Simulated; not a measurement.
# Charge state 0 of Ca_Ga in GaN (P6_3mc), part 2 of 2

Aim: the structure, spin and electronic states of Ca_Ga in GaN (P6_3mc) with charge 0. The model is a cell of 72 host atoms with 1 Ga taken out and 1 Ca put in.

Plane-wave PAW DFT, r2SCAN; relaxation and single points of a defect supercell.

So far: The structure; Relaxing the atoms, r2SCAN.

## Step 2: Relaxing the atoms, r2SCAN (continued)

Level of this step: plane-wave PAW DFT, r2SCAN; relaxation of all atoms of a defect supercell; PAW set soft_1.

The steps of the relaxation:

```csv
step,energy less that of the first step (eV),largest force component (eV/Å)
1,0.0000,6.2360
2,-3.4593,1.8905
3,-4.3045,0.5845
4,-4.2718,0.5649
5,-4.3551,0.1076
6,-4.3590,0.0401
7,-4.3596,0.0145
8,-4.3598,0.0112
```

Relaxation step 4 was tried and not accepted.

The atoms that moved most (Å, from the sites as typed, ahead of the random displacement, the mean shift of all atoms taken out):

```csv
atom,dx,dy,dz,length
N35,0.290,-0.166,-0.109,0.352
N11,-0.230,-0.112,-0.089,0.271
N43,-0.018,0.247,-0.086,0.262
N40,0.004,-0.002,0.179,0.179
Ca34,0.045,-0.032,-0.104,0.118
Ga33,0.056,-0.032,-0.069,0.095
N36,0.010,-0.007,0.061,0.063
Ga26,0.015,-0.052,0.024,0.059
```

The largest force component ends at 0.0112 eV/Å, within the tolerance of 0.02 eV/Å. The energy fell by 4.36 eV, counted from the randomly displaced start.

Neighbours of Ca34 at the end:

```csv
atom,distance (Å)
N43,2.206
N11,2.207
N35,2.213
N40,2.237
N36,3.065
Ga33,3.154
Ga9,3.162
Ga41,3.164
Ga26,3.189
Ga58,3.193
Ga2,3.208
Ga66,3.214
```

## Step 3: Single point

The relaxed structure is kept and the sampling changed to a 2×2×2 shifted mesh. This run also reports how far each state near the gap is spread, and the spin density at the nuclei.

The sampling is now a 2×2×2 shifted mesh.

The input, q0_M1.point/input.yaml:

```yaml
crystal:
  checkpoint: "../q0_M1.relax.run"
  host: checkpoint
basis:
  ecutwfc: 500
  xc_grid: 2
hamiltonian:
  xc: r2scan
  pseudopotentials: { kind: paw, paw: { folder: soft_1 } }
kpoints:
  mp_grid: { grid: [2, 2, 2], shift: [0.5, 0.5, 0.5] }
magnetization:
  spin_polarized: true
  initial_magnetization: 1
  spin_locking: { lock_magnetization: hard }
scf:
  occupations: { method: fermi_dirac, width: 0.01 }
  max_iter: 60
output:
  forces: true
  eigenvalues: true
  charged_corrections:
    epsilon: [5.83, 5.83, 6.02]
    static_epsilon: [10.1, 10.1, 11.19]
    defect_position: [0.444444, 0.555556, 0.499553]
  eigenstates: { localisation: true }
  populations: true
  efg: {}
checkpoint:
  read: "../q0_M1.relax.run"
  write: "../q0_M1.point.run"
  compress: false
  write_wavefunctions: false
  write_every: 100000
```

Started as:

```
> dft run input.yaml --threads 4 --pin off --max-ram 15073MiB --backend cpu --events-out ev --progress --plain --runs-dir out
```

Numbers of over 12 decimals in the logs are rounded to 6 here.

Log:

```text
[...]
crystal.checkpoint: the structure is that of <dir>, a `relax` run, at its step 8: its result, under r2scan at a charge of 0 e; 72 atoms read, 0 with a starting moment; crystal.structure_sha256 for this input is
[...]
Crystal: 72 atoms, lattice volume = 818.845 Å³
Basis set: ecut = 500 eV, 20899 PW (Γ), exchange–correlation on 144×144×160 points (8 copies of the dense FFT grid, shifted against one another)
Bands: 395, of which v1, the nominal top of the filled ones, is band 323 counted from 1 (322 counted from 0)
Symmetry: 1 space group operations
[...]
k-points: 4 of 8 (time reversal used)
[...]
Stability of the state it starts from, as read at its close in the collinear treatment: not read, because the mixer in use, unlike msr1, does not test its closes by its own steps (another_mixer); its run was given moments
Starting moments: Σ|m| = 1 μB on 72 of 72 sites; this step starts from the density that it was given
[...]
SCF iter  17: F=-148379.299213 eV  HF=-148379.299213 eV  |F-HF|=3.20e-10  |Δ(HF+E_count)|=  3.49e-10  Δρ=3.34e-7 (↑2.92e-7 ↓3.34e-7)  dr2=1.87e-9  dr2_τ=2.17e-11  dr2_m=7.09e-11  M=1.000 μB ∫|m|=1.196 μB  ethr=4.89e-12  ⟨swp⟩=2.5  Hψ=5803  notcnv=0
SCF 1 converged in 17 iterations: F = -148379.299213 eV  dr2 = 1.87e-9
[...]
this state was not tested for a lower state beside it, because the mixer in use, unlike msr1, does not test its closes by its own steps (another_mixer; see scf.mixing.algorithm and scf.lower_state_search)
SCF converged after 17 iterations
Magnetization: 1.0000 μB (323.0000 up, 322.0000 down)
Absolute magnetization: 1.1980 μB (∫|ρ↑−ρ↓|, with the PAW one-centre terms)
[...]
Per-site moments (μB) at R_I (Å): [(-2.5634463006643407e-5, 0.799328), (0.00106919, 0.782723), (0.00620587, 0.800870), [... 69 left out ...]
Free energy (F): -148379.299213 eV
[...]
Internal energy: -148379.292551 eV  (E = F + TS)
E sigma→0 (E₀):  -148379.295882 eV
Entropy (-TS):   -0.006662 eV (-0.093 meV/atom)
Fermi energy:    9.630090 (↑ 11.088709, ↓ 9.630090) eV
[...]
--- Forces (eV/Å), atoms counted from 1 ---
  atom   1  Ga     0.03514538     0.00945810     0.01979494
  atom   2  Ga     0.09936465    -0.00900337     0.03473848
  [... 7 atoms left out ...]
  atom  10  Ga    -0.08090377    -0.02772984     0.01291217
  atom  11  N      0.02642874    -0.12221001    -0.01968019
  [... 1 atom left out ...]
  atom  13  Ga     0.00215095     0.00928070    -0.00607205
  [... 20 atoms left out ...]
  atom  34  Ca    -0.03703714     0.02517985     0.01858555
  atom  35  N     -0.03684108     0.03007536    -0.06377618
  atom  36  N     -0.05870526     0.03706796    -0.01721255
  [... 3 atoms left out ...]
  atom  40  N     -0.03351257     0.01226620     0.08713174
  [... 1 atom left out ...]
  atom  42  Ga    -0.01088678     0.09769171     0.00433060
  atom  43  N      0.13993534     0.02156637    -0.02576200
  [... 1 atom left out ...]
  atom  45  Ga    -0.01523078    -0.00194695    -0.00487761
  [... 27 atoms left out ...]
  max |Σ_I F_I| component: 2.31e-3 eV/Å
--- PAW observables at the nuclei: V_zz in 10²¹ V/m², potentials from the cell's mean, atoms counted from 1 ---
  [... 18 lines on atoms farther from the defect left out ...]
  atom  10  Ga V_zz =    -3.106292   η = 0.0435   by run symmetry: allowed
            electrostatic potential = -4135.334526 V   contact ρ = 191345.199019 e/Å³   contact ρ_s (e/Å³): all electrons -0.404359, valence -0.399560
  atom  11  N  V_zz =    -3.009789   η = 0.0264   by run symmetry: allowed
[...]
atom  13  Ga V_zz =    -3.213110   η = 0.2997   by run symmetry: allowed
[...]
atom  34  Ca V_zz =    -0.576479   η = 0.2299   by run symmetry: allowed
[...]
atom  35  N  V_zz =    -0.991499   η = 0.1887   by run symmetry: allowed
[...]
atom  36  N  V_zz =    +0.330806   η = 0.9798   by run symmetry: allowed
[...]
atom  40  N  V_zz =    -5.007046   η = 0.0220   by run symmetry: allowed
[...]
atom  42  Ga V_zz =    -3.117059   η = 0.1469   by run symmetry: allowed
[...]
atom  43  N  V_zz =    -3.395320   η = 0.0137   by run symmetry: allowed
[...]
atom  45  Ga V_zz =    -3.228275   η = 0.2773   by run symmetry: allowed
[...]
--- Band table (eV; the first three rows and the last of 8) ---
[...]
[... further k-points left out ...]
--- Löwdin populations: 72 sites ---
  site symbol       q [e]    m [muB]
     0     Ga     12.1474    -0.0010
     1     Ga     12.1831    -0.0087
  [... 7 atoms left out ...]
     9     Ga     12.1796    -0.0106
    10      N      5.9296     0.1884
  [... 1 atom left out ...]
    12     Ga     12.1784    -0.0006
  [... 20 atoms left out ...]
    33     Ca      8.1717     0.0038
    34      N      5.8747     0.3442
    35      N      5.8169     0.0413
  [... 3 atoms left out ...]
    39      N      5.9807     0.0073
  [... 1 atom left out ...]
    41     Ga     12.1796    -0.0091
    42      N      5.9385     0.1628
  [... 1 atom left out ...]
    44     Ga     12.1778    -0.0006
  [... 27 atoms left out ...]
  spilling = 0.002117 (of n_electrons = 645.000000)
```

The job ended after 8.5 min (4 threads of Arm Neoverse V2, shared host; peak memory 8 GiB; 33 min of CPU time).

Under r2SCAN at a 2×2×2 shifted mesh the largest force component on this structure is 0.22 eV/Å, so it isn't at rest in these settings.

States next to the filling edge at the first k-point, on the run's own zero (eigenstates.tsv). The participation number counts the atoms that a state is spread over, of 72; bands count from 0.

```csv
spin,band,energy (eV),occupation,participation,largest share on,share
down,316,8.919,1.00,42.9,N32,0.05
down,317,8.963,1.00,38.0,N11,0.05
down,318,9.100,1.00,22.1,N40,0.14
down,319,9.167,1.00,38.1,N11,0.08
down,320,9.196,1.00,25.0,N11,0.13
down,321,9.425,1.00,12.2,N43,0.18
down,322,9.750,0.00,6.3,N35,0.34
down,323,13.423,0.00,68.5,N19,0.02
down,324,14.130,0.00,59.2,N3,0.03
down,325,14.233,0.00,59.0,N36,0.03
down,326,14.426,0.00,65.2,Ca34,0.04
up,317,8.883,1.00,40.0,N11,0.07
up,318,8.938,1.00,34.3,N43,0.08
up,319,9.061,1.00,36.5,N11,0.07
up,320,9.103,1.00,34.6,N43,0.09
up,321,9.232,1.00,32.5,N35,0.08
up,322,9.290,1.00,11.7,N40,0.26
up,323,13.400,0.00,68.5,N19,0.02
up,324,14.109,0.00,58.7,N3,0.03
up,325,14.207,0.00,59.3,N36,0.03
up,326,14.415,0.00,64.9,Ca34,0.04
up,327,14.491,0.00,63.2,Ga6,0.03
```

Löwdin populations of the atoms near the centre, and their excess over far atoms of the same element, which can also hold differences between inequivalent host sites (the log counts sites from 0):

```csv
atom,distance from the centre (Å),electrons,excess
Ca34,0.12,8.172,-
N40,2.13,5.981,0.163
N43,2.21,5.938,0.121
N11,2.21,5.930,0.112
N35,2.30,5.875,0.057
N36,3.17,5.817,0.000
Ga13,3.20,12.178,0.033
Ga45,3.20,12.178,0.032
```

The largest moments in the atoms' spheres: N35 0.25, N11 0.13, N43 0.11, N59 0.08, N27 0.07, N51 0.04 μB.

Isotropic hyperfine couplings from the contact spin densities (Fermi contact term with core polarisation, no dipolar part), the largest:

```csv
atom,isotope,distance from the centre (Å),contact spin density (e/Å³),A (MHz)
Ga58,69Ga,3.24,-0.508,-81.0
Ga26,69Ga,3.24,-0.486,-77.5
Ga10,69Ga,3.20,-0.404,-64.5
Ga33,69Ga,3.27,-0.372,-59.4
Ga42,69Ga,3.20,-0.354,-56.4
Ga2,69Ga,3.21,-0.301,-48.0
Ga66,69Ga,3.21,-0.273,-43.5
Ga9,69Ga,3.23,-0.262,-41.8
Ga41,69Ga,3.23,-0.236,-37.7
Ga50,69Ga,5.51,-0.228,-36.3
```

From the caveats of place-levels on the r2SCAN run of this state at a 2×2×2 shifted mesh, each cut to its opening words:

- charge 0 (1 μB): its displacements don't fall off away from the defect: farther atoms stand 0.012 Å off the host's places
- charge 0 (1 μB): flagged: stability check not made

## Step 4: What came out

```
charge                                                                 : 0
total moment                                                           : 1.00 μB, locked in the input
energy gained in the first finished relaxation of this state as set up : 4.36 eV, from the randomly displaced start
largest displacement from the ideal sites                              : 0.35 Å
neighbours of Ca34                                                     : N 2.21, N 2.21, N 2.21, N 2.24, N 3.07, Ga 3.15, Ga 3.16, Ga 3.16, Ga 3.19, Ga 3.19, Ga 3.21, Ga 3.21 Å
move of Ca34 off its site                                              : 0.12 Å
states at the filling edge                                             : filled in part
largest moment in an atom's sphere                                     : 0.25 μB on N35
```

At charge 0 the cell relaxes by 4.36 eV from its start (a figure that depends in part on that start) in its first finished relaxation; after the last one (r2SCAN) atoms stand up to 0.35 Å from the ideal sites. place-levels (r2SCAN) holds charge 0 at 1 μB, and puts (+1/0) at 0.00 eV (with band filling) and (0/−1) at 0.32 eV above the valence top, with a gap of 2.35 eV. The energy fell by 4.360 eV from the randomly displaced start; against the sites as typed, N35 ends farthest off, by 0.35 Å, once the mean shift is taken out. Under r2SCAN at a 2×2×2 shifted mesh, some levels at the filling edge are filled in part, under a smearing of 0.01 eV. What this leaves open: r2SCAN makes the gap too small and tends to spread out bound carriers; force components of up to 0.22 eV/Å remain in a run at the final settings.

[Logs are printed without paths, hosts, clocks, repeated set-up lines and the standing remarks that a program may print on its own settings, such as how far it seeks lower states.]

[Hosts, paths, dates, database ids (printed as entryN), source tags and the programs' standing remarks are cut or masked in the printed files.]

[A defect's name tells the site on which it was built; relaxed atoms can leave that site.]

[For some hosts the program warned that the k-mesh of the response run may be too coarse for force constants and the static dielectric constant; such warnings are not shown here.]
